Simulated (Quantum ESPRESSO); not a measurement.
# LiH: pressure against volume, fitted and tested on a withheld row

The database entry behind the starting cell differs from later determinations by our own check (the deuteride, about 0.2 % short), so it need not match the best structure at ambient conditions.

System: LiH, 1 Li and 1 H in the cell, space group Fm-3m. From the study “LiH (Fm-3m): a volume series of phonon spectra”.

Method: DFT PBE, scalar-relativistic, plane waves, GBRV ultrasoft pseudopotentials (Quantum ESPRESSO 7.5). Settings shared by all rows: cutoff 45 Ry, 12×12×12 k-mesh, fixed occupations, SCF threshold 1.00e-12 Ry. The supercell is 9.5 Å across at its narrowest and was not tested against a larger one: only its own wavevectors are exact, and acoustic branches between them, with the entropy at low temperature, can be off.

Each row is one run; the cell is scaled evenly and the fractional positions agree within 0.0002.

The table, with one value held back (times on 4 MPI ranks of Arm Neoverse V2, shared host):

| volume (Å³/atom) | pressure (GPa) | time |
| --- | --- | --- |
| 7.8805 | 0.757 | 1.3 s |
| 8.0414 | 0.000 | 1.3 s |
| 8.2022 | -0.695 | 1.3 s |
| 8.363 | -1.332 | 1.4 s |
| 8.5239 | ? | 1.3 s |
| 8.7249 | -2.582 | 1.4 s |

Q: Choose a law, fit it, and give the withheld pressure (volume = 8.5239 Å³/atom).

**Law.** The bulk modulus is B = −dP/d ln V, and it changes with volume, so the pressure is fitted as a parabola in u = ln(V/8.363). In symbols, P = c0 + c1 u + c2 u², with pressure in GPa.

**Fit.** Least squares on 5 rows gives c0 = -1.33347, c1 = -31.8367 and c2 = 56.0133.

| volume (Å³/atom) | u | computed | fit | computed − fit |
| --- | --- | --- | --- | --- |
| 7.8805 | -0.059426 | 0.757 | 0.7563 | 0.0007 |
| 8.0414 | -0.039214 | 0.000 | 0.0011 | -0.0011 |
| 8.2022 | -0.019415 | -0.695 | -0.6943 | -0.0007 |
| 8.363 | 0 | -1.332 | -1.3335 | 0.0015 |
| 8.7249 | 0.042364 | -2.582 | -2.5817 | -0.0003 |

At V = 8.363, where u = 0, the slope gives B = −dP/d ln V = 31.8 GPa. The fit crosses zero pressure at u = -0.0392, V = 8.042 Å³/atom.

**Prediction.** At volume = 8.5239 Å³/atom, u = 0.019057, so the law predicts -1.9198 GPa. The computed value is -1.917 GPa, 0.0028 above the prediction (0.1 % of it). The row lies between fitted rows, so this is an interpolation. The miss is 3 times the rms residual of the fit, 0.0010.

[Hosts, paths, dates, database ids (printed as entryN), source tags and the programs' standing remarks are cut or masked in the printed files.]

[A step with changed settings may run another functional than the one named; its input shows which.]
